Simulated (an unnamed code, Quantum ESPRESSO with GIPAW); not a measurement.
## AlO(OH): NMR parameters from first principles

What would the 1H NMR spectrum of AlO(OH) look like, and which site gives which line?

Program: Quantum ESPRESSO with GIPAW 8.0dev (patched build). Level of theory: DFT, PBEsol, plane-wave PAW (pslibrary 1.0.0 recipes), scalar-relativistic, GIPAW; a patched development version of the program. Results are calculated unless marked as measured.

### 1. Set-up

Symmetry: Pnnm, No. 58, orthorhombic system. The conventional cell has a = 4.186 Å, b = 4.734 Å, c = 2.863 Å, α = 90.00°, β = 90.00°, γ = 90.00°. Al has 6 O at 1.93 to 1.96 Å nearest. Nearest to O lie 1 H at 1.21 Å and 3 Al at 1.93 to 1.96 Å. Nearest to H lie 2 O at 1.21 Å. Farther neighbours and most contacts between anions are not listed.

The cell is a computed entry of the Materials Project; it need not be the form that is stable at ambient conditions.

A relaxation of the atoms beforehand (unnamed code) moved none by more than 0.003 Å.

### 2. Self-consistent run

The shielding is a linear response of the occupied states, which this run provides. It is converged far beyond what an energy needs, since the response uses the wavefunctions themselves. No empty states are asked for: the response is solved without them. The mesh has a spacing of 0.45 Å⁻¹ at most. The PAW files were made with ld1.x from the pslibrary 1.0.0 recipes, with GIPAW reconstruction switched on.

Input file run_scf.py:

```python
from ase import Atoms
from ase.calculators.espresso import Espresso, EspressoProfile

atoms = Atoms(
    ['Al', 'Al', 'O', 'O', 'O', 'O', 'H', 'H'],
    cell=[
        [4.18624700, 0.00000000, 0.00000000],
        [0.00000000, 4.73416600, 0.00000000],
        [0.00000000, 0.00000000, 2.86274600],
    ],
    scaled_positions=[
        [0.00000000, -0.00000000, 0.00000000],
        [0.50000000, 0.50000000, 0.50000000],
        [0.23921694, 0.35476628, 0.00000000],
        [0.76078306, 0.64523372, 0.00000000],
        [0.26078306, 0.85476628, 0.50000000],
        [0.73921694, 0.14523372, 0.50000000],
        [0.00000000, 0.50000000, 0.00000000],
        [0.50000000, 0.00000000, 0.50000000],
    ],
    pbc=True,
)
atoms.calc = Espresso(
    profile=EspressoProfile(command='mpirun -np 4 pw.x -nk 4', pseudo_dir='./'),
    pseudopotentials={
        'Al': 'Al.pbesol-n-kjpaw_psl.1.0.0-gipaw.UPF',
        'O': 'O.pbesol-n-kjpaw_psl.1.0.0-gipaw.UPF',
        'H': 'H.pbesol-kjpaw_psl.1.0.0-gipaw.UPF',
    },
    input_data={
        'control': {'calculation': 'scf', 'prefix': 'x', 'outdir': './tmp/'},
        'system': {'ecutwfc': 55, 'ecutrho': 330, 'nbnd': 16},
        'electrons': {'conv_thr': 1.0e-10, 'mixing_beta': 0.7, 'electron_maxstep': 100},
    },
    kpts=(4, 3, 5),
    koffset=(1, 1, 1),
)
print('energy', atoms.get_potential_energy(), 'eV')
```

ASE writes espresso.pwi from it and starts pw.x, whose log goes to espresso.pwo.

Input file espresso.pwi:

```
&CONTROL
   calculation      = 'scf'
   outdir           = './tmp/'
   prefix           = 'x'
   pseudo_dir       = './'
/
&SYSTEM
   nbnd             = 16
   ecutwfc          = 55
   ecutrho          = 330
   ntyp             = 3
   nat              = 8
   ibrav            = 0
/
&ELECTRONS
   electron_maxstep = 100
   conv_thr         = 1e-10
   mixing_beta      = 0.7
/
&IONS
/
&CELL
/
&FCP
/
&RISM
/
ATOMIC_SPECIES
Al 26.9815385 Al.pbesol-n-kjpaw_psl.1.0.0-gipaw.UPF
O 15.999 O.pbesol-n-kjpaw_psl.1.0.0-gipaw.UPF
H 1.008 H.pbesol-kjpaw_psl.1.0.0-gipaw.UPF

K_POINTS automatic
4 3 5  1 1 1

CELL_PARAMETERS angstrom
4.18624700000000 0.00000000000000 0.00000000000000
0.00000000000000 4.73416600000000 0.00000000000000
0.00000000000000 0.00000000000000 2.86274600000000

ATOMIC_POSITIONS angstrom
Al 0.0000000000 0.0000000000 0.0000000000  
Al 2.0931235000 2.3670830000 1.4313730000  
O 1.0014211974 1.6795224607 0.0000000000  
O 3.1848258026 3.0546435393 0.0000000000  
O 1.0917023026 4.0466054607 1.4313730000  
O 3.0945446974 0.6875605393 1.4313730000  
H 0.0000000000 2.3670830000 0.0000000000  
H 2.0931235000 0.0000000000 1.4313730000
```

Command:

```bash
> python run_scf.py
```

What it wrote:

```text
Warning: card &CELL ignored
Warning: card &FCP ignored
Warning: card &RISM ignored

     using ibrav=0 with symmetry is DISCOURAGED, use correct ibrav instead

     bravais-lattice index     =            0
     lattice parameter (alat)  =       7.9109  a.u.
     unit-cell volume          =     382.8668 (a.u.)^3
     number of atoms/cell      =            8
     number of atomic types    =            3
     number of electrons       =        32.00
     number of Kohn-Sham states=           16
     kinetic-energy cutoff     =      55.0000  Ry
     charge density cutoff     =     330.0000  Ry
     scf convergence threshold =      1.0E-10
     mixing beta               =       0.7000
     number of iterations used =            8  plain     mixing
     Exchange-correlation= SLA-PW-PSX-PSC
                           (   1   4  10   8   0   0   0)
[...]
Al                3.00    26.98154     Al( 1.00)
     O                 6.00    15.99900     O ( 1.00)
     H                 1.00     1.00800     H ( 1.00)

      8 Sym. Ops., with inversion, found ( 4 have fractional translation)
[...]
number of k points=    12
[...]
Dense  grid:    38829 G-vectors     FFT dimensions: (  48,  54,  32)

     Smooth grid:    21071 G-vectors     FFT dimensions: (  40,  48,  30)

     Check: negative core charge=   -0.000002

     Initial potential from superposition of free atoms

     starting charge      31.9956, renormalised to      32.0000
     Starting wfcs are   26 randomized atomic wfcs

     Self-consistent Calculation

     iteration #  1     ecut=    55.00 Ry     beta= 0.70
     Davidson diagonalization with overlap
     ethr =  1.00E-02,  avg # of iterations =  1.0

     total energy              =    -243.91161355 Ry
     estimated scf accuracy    <       1.33744156 Ry

     iteration #  2     ecut=    55.00 Ry     beta= 0.70
     Davidson diagonalization with overlap
     ethr =  4.18E-03,  avg # of iterations =  4.3

     total energy              =    -244.70690630 Ry
     estimated scf accuracy    <       0.31998400 Ry

     iteration #  3     ecut=    55.00 Ry     beta= 0.70
     Davidson diagonalization with overlap
     ethr =  1.00E-03,  avg # of iterations =  3.2

     total energy              =    -244.71525646 Ry
     estimated scf accuracy    <       0.11555650 Ry

[...]
total energy              =    -244.78264423 Ry
[...]
iteration # 32     ecut=    55.00 Ry     beta= 0.70
     Davidson diagonalization with overlap
     ethr =  2.64E-11,  avg # of iterations =  2.2

     total energy              =    -244.78264423 Ry
     estimated scf accuracy    <          2.1E-09 Ry

     iteration # 33     ecut=    55.00 Ry     beta= 0.70
     Davidson diagonalization with overlap
     ethr =  6.70E-12,  avg # of iterations =  4.9

     End of self-consistent calculation
     [one-electron energies left out]

!    total energy              =    -244.78264423 Ry
     total all-electron energy =     -1572.587427 Ry
     estimated scf accuracy    <          3.1E-11 Ry

     The total energy is the sum of the following terms:
     one-electron contribution =     -25.67925456 Ry
     hartree contribution      =      35.54910428 Ry
     xc contribution           =     -36.73800606 Ry
     ewald contribution        =    -113.86506904 Ry
     one-center paw contrib.   =    -104.04941885 Ry

     convergence has been achieved in  33 iterations
[...]
JOB DONE.
```

Run time: 22 s. Hardware: 4 MPI ranks of Intel Xeon Platinum 8559C (Emerald Rapids), shared host; peak memory 0.61 GiB.

It converged in 33 cycles to an estimated accuracy of 3e-11 Ry, on 12 irreducible k-points.

### 3. Shieldings

The job finds the current that a weak uniform field induces (applied as a long wave, q_gipaw) and the field that this current makes at each nucleus. On atoms with p or d valence electrons much of the paramagnetic part arises close to the nucleus, where the PAW partial waves rebuild the true states. pawproj makes the reconstruction use the PAW data sets' own projectors.

Input file nmr.in:

```
&inputgipaw
  job = 'nmr'
  prefix = 'x'
  tmp_dir = './tmp/'
  restart_mode = 'from_scratch'
  verbosity = 'low'
  q_gipaw = 0.01
  spline_ps = .true.
  conv_threshold = 1.0d-14
  use_nmr_macroscopic_shape = .false.
  pawproj(1) = .true.
  pawproj(2) = .true.
  pawproj(3) = .true.
/
```

Command:

```bash
> mpirun -np 4 gipaw.x -in nmr.in > nmr.out
```

What it wrote:

```text
[banner, memory and clock lines left out]
[a note of our patched build left out]

     Parallelizing q-star over 1 images

     IMPORTANT: XC functional enforced from input :
     Exchange-correlation= PBESOL
                           (   1   4  10   8   0   0   0)
     Any further DFT definition will be discarded
     Please, verify this is what you really want

     Check: negative core charge=   -0.000002
[...]
projs nearly linearly dependent: l=0  n1,n2= 1, 2  s=  0.99970544
[...]
alpha_pv=     38.4507 eV

     spline_ps is .false., expect some extrapolation errors

     q-space interpolation up to    66.00 Rydberg

     GIPAW job: nmr
     NMR macroscopic correction: no
[...]
Computing the magnetic susceptibility     isolve=0    ethr=  0.1000E-13
     Starting from scratch
     k-point #    1 of    12      pool #  1    cpu time:       1.3
[...]
End of magnetic susceptibility calculation

     f-sum rule (1st term):
           -30.0343          0.0000          0.0000
             0.0000        -30.0170          0.0000
             0.0000          0.0000        -29.9741

     f-sum rule (2nd term):
            -0.6462          0.0000          0.0000
             0.0000         -0.6603          0.0000
             0.0000          0.0000         -0.6689

     f-sum rule (should be   -30.6823):
           -30.6805          0.0000          0.0000
             0.0000        -30.6773          0.0000
             0.0000          0.0000        -30.6431

[... susceptibilities left out ...]
     Contributions to the NMR chemical shifts: -------------------------------

     Macroscopic shape contribution in ppm:                    0.00
             0.0000          0.0000          0.0000
             0.0000          0.0000          0.0000
             0.0000          0.0000          0.0000

     Core contribution in ppm:

     Atom  1  Al  pos: (  0.000000  0.000000  0.000000)  core sigma:         765.91
     Atom  2  Al  pos: (  0.500000  0.565443  0.341923)  core sigma:         765.91
     Atom  3  O   pos: (  0.239217  0.401200  0.000000)  core sigma:         270.50
     Atom  4  O   pos: (  0.760783  0.729685  0.000000)  core sigma:         270.50
     Atom  5  O   pos: (  0.260783  0.966643  0.341923)  core sigma:         270.50
     Atom  6  O   pos: (  0.739217  0.164243  0.341923)  core sigma:         270.50
     Atom  7  H   pos: (  0.000000  0.565443  0.000000)  core sigma:           0.00
     Atom  8  H   pos: (  0.500000  0.000000  0.341923)  core sigma:           0.00

     Bare contribution in ppm:

     Atom  1  Al  pos: (  0.000000  0.000000  0.000000)  bare sigma:         -20.54
[...]
Atom  2  Al  pos: (  0.500000  0.565443  0.341923)  bare sigma:         -20.54
[...]
Atom  3  O   pos: (  0.239217  0.401200  0.000000)  bare sigma:          42.78
[...]
Atom  4  O   pos: (  0.760783  0.729685  0.000000)  bare sigma:          42.78
[...]
Atom  5  O   pos: (  0.260783  0.966643  0.341923)  bare sigma:          42.78
[...]
Atom  6  O   pos: (  0.739217  0.164243  0.341923)  bare sigma:          42.78
[...]
Atom  7  H   pos: (  0.000000  0.565443  0.000000)  bare sigma:           1.27
[...]
Atom  8  H   pos: (  0.500000  0.000000  0.341923)  bare sigma:           1.27
[...]
Diamagnetic contribution in ppm:

     Atom  1  Al  pos: (  0.000000  0.000000  0.000000)  dia sigma:           2.09
[...]
Atom  2  Al  pos: (  0.500000  0.565443  0.341923)  dia sigma:           2.09
[...]
Atom  3  O   pos: (  0.239217  0.401200  0.000000)  dia sigma:          18.05
[...]
Atom  4  O   pos: (  0.760783  0.729685  0.000000)  dia sigma:          18.05
[...]
Atom  5  O   pos: (  0.260783  0.966643  0.341923)  dia sigma:          18.05
[...]
Atom  6  O   pos: (  0.739217  0.164243  0.341923)  dia sigma:          18.05
[...]
Atom  7  H   pos: (  0.000000  0.565443  0.000000)  dia sigma:           0.75
[...]
Atom  8  H   pos: (  0.500000  0.000000  0.341923)  dia sigma:           0.75
[...]
Paramagnetic contribution in ppm:

     Atom  1  Al  pos: (  0.000000  0.000000  0.000000)  para sigma:        -213.60
[...]
Atom  2  Al  pos: (  0.500000  0.565443  0.341923)  para sigma:        -213.60
[...]
Atom  3  O   pos: (  0.239217  0.401200  0.000000)  para sigma:          33.90
[...]
Atom  4  O   pos: (  0.760783  0.729685  0.000000)  para sigma:          33.90
[...]
Atom  5  O   pos: (  0.260783  0.966643  0.341923)  para sigma:          33.90
[...]
Atom  6  O   pos: (  0.739217  0.164243  0.341923)  para sigma:          33.90
[...]
Atom  7  H   pos: (  0.000000  0.565443  0.000000)  para sigma:           0.00
[...]
Atom  8  H   pos: (  0.500000  0.000000  0.341923)  para sigma:           0.00
[...]
Paramagnetic US occ-occ contribution in ppm:

     Atom  1  Al  pos: (  0.000000  0.000000  0.000000)  para_oo sigma:          -0.76
[...]
Atom  2  Al  pos: (  0.500000  0.565443  0.341923)  para_oo sigma:          -0.76
[...]
Atom  3  O   pos: (  0.239217  0.401200  0.000000)  para_oo sigma:          -0.69
[...]
Atom  4  O   pos: (  0.760783  0.729685  0.000000)  para_oo sigma:          -0.69
[...]
Atom  5  O   pos: (  0.260783  0.966643  0.341923)  para_oo sigma:          -0.69
[...]
Atom  6  O   pos: (  0.739217  0.164243  0.341923)  para_oo sigma:          -0.69
[...]
Atom  7  H   pos: (  0.000000  0.565443  0.000000)  para_oo sigma:           0.00
[...]
Atom  8  H   pos: (  0.500000  0.000000  0.341923)  para_oo sigma:           0.00
[...]
Paramagnetic US L_R Q_R contribution in ppm:

     Atom  1  Al  pos: (  0.000000  0.000000  0.000000)  para_lq sigma:          -0.01
[...]
Atom  2  Al  pos: (  0.500000  0.565443  0.341923)  para_lq sigma:          -0.01
[...]
Atom  3  O   pos: (  0.239217  0.401200  0.000000)  para_lq sigma:        -203.77
[...]
Atom  4  O   pos: (  0.760783  0.729685  0.000000)  para_lq sigma:        -203.77
[...]
Atom  5  O   pos: (  0.260783  0.966643  0.341923)  para_lq sigma:        -203.77
[...]
Atom  6  O   pos: (  0.739217  0.164243  0.341923)  para_lq sigma:        -203.77
[...]
Atom  7  H   pos: (  0.000000  0.565443  0.000000)  para_lq sigma:           0.00
[...]
Atom  8  H   pos: (  0.500000  0.000000  0.341923)  para_lq sigma:           0.00
[...]
Total NMR chemical shifts in ppm: ---------------------------------------
     (adopting the Simpson convention for anisotropy and asymmetry)-----------

     Atom  1  Al  pos: (  0.000000  0.000000  0.000000)  Total sigma:         533.10
           530.3412          0.2813         -0.0000
            -2.3809        531.8759         -0.0000
            -0.0000         -0.0000        537.0830

     Al      1    anisotropy:      5.97    eta:    0.6529
[...]
Atom  2  Al  pos: (  0.500000  0.565443  0.341923)  Total sigma:         533.10
[... its tensor is left out ...]
     Atom  3  O   pos: (  0.239217  0.401200  0.000000)  Total sigma:         160.76
           171.1597         -9.8216          0.0000
           -11.0275        156.4294         -0.0000
             0.0000          0.0000        154.6978

     O       3    anisotropy:     23.69    eta:    0.2322
[...]
Atom  4  O   pos: (  0.760783  0.729685  0.000000)  Total sigma:         160.76
[... its tensor is left out ...]
     Atom  5  O   pos: (  0.260783  0.966643  0.341923)  Total sigma:         160.76
[... its tensor is left out ...]
     Atom  6  O   pos: (  0.739217  0.164243  0.341923)  Total sigma:         160.76
[... its tensor is left out ...]
     Atom  7  H   pos: (  0.000000  0.565443  0.000000)  Total sigma:           2.02
            16.5600        -18.7358         -0.0000
           -18.8475          1.8497          0.0000
             0.0000          0.0000        -12.3618

     H       7    anisotropy:     41.05    eta:    0.0507
[...]
Atom  8  H   pos: (  0.500000  0.000000  0.341923)  Total sigma:           2.02
[... its tensor is left out ...]
```

It took 61 s on 4 MPI ranks; peak memory 0.36 GiB.

The f-sum rule is met to 0.039 of 30.7 (0.1 %). Converged shieldings require that this miss be small, but a small miss does not prove them.

From the symmetric part of each tensor, with principal values σ11 ≤ σ22 ≤ σ33: σ_iso is their mean, the span is σ33 − σ11 and the skew 3(σ_iso − σ22)/span. (gipaw.x prints an anisotropy in another convention.)

| site | atom no. | atoms in cell | σ_iso (ppm) | span (ppm) | skew |
| --- | --- | --- | --- | --- | --- |
| Al | 1 | 2 | 533.1 | 7.3 | 0.28 |
| O | 3 | 4 | 160.8 | 25.5 | 0.71 |
| H | 7 | 2 | 2.02 | 41.75 | 0.93 |

The macroscopic shape term is switched off. For a spherical sample the valence susceptibility of this run would add about 10 ppm to every site, a rough estimate, since the susceptibility converges slowly and lacks part of the PAW terms. Differences within the crystal don't depend on it, but shieldings of different compounds can't be compared to better than a few ppm without it.

In this run the largest span is that of H (site symmetry 2/m), with principal values -12.36, -10.97 and 29.38 ppm. On O the most shielded direction lies 7° off its short bond to H: a field along the bond can't mix the bonding orbital with those across it, so the paramagnetic term is smallest there.

(Continued in part 2 of 2.)

[Banner, clock, file and message-heading lines were taken out of the pw.x and gipaw.x logs.]

[Logs are printed without paths, hosts, clocks, repeated set-up lines and the standing remarks that a program may print on its own settings, such as how far it seeks lower states.]

[Hosts, paths, dates, database ids (printed as entryN), source tags and the programs' standing remarks are cut or masked in the printed files.]

[Where no reference line passes its bar on scatter, no shift is given, so a measured shift of this compound may stand uncompared.]
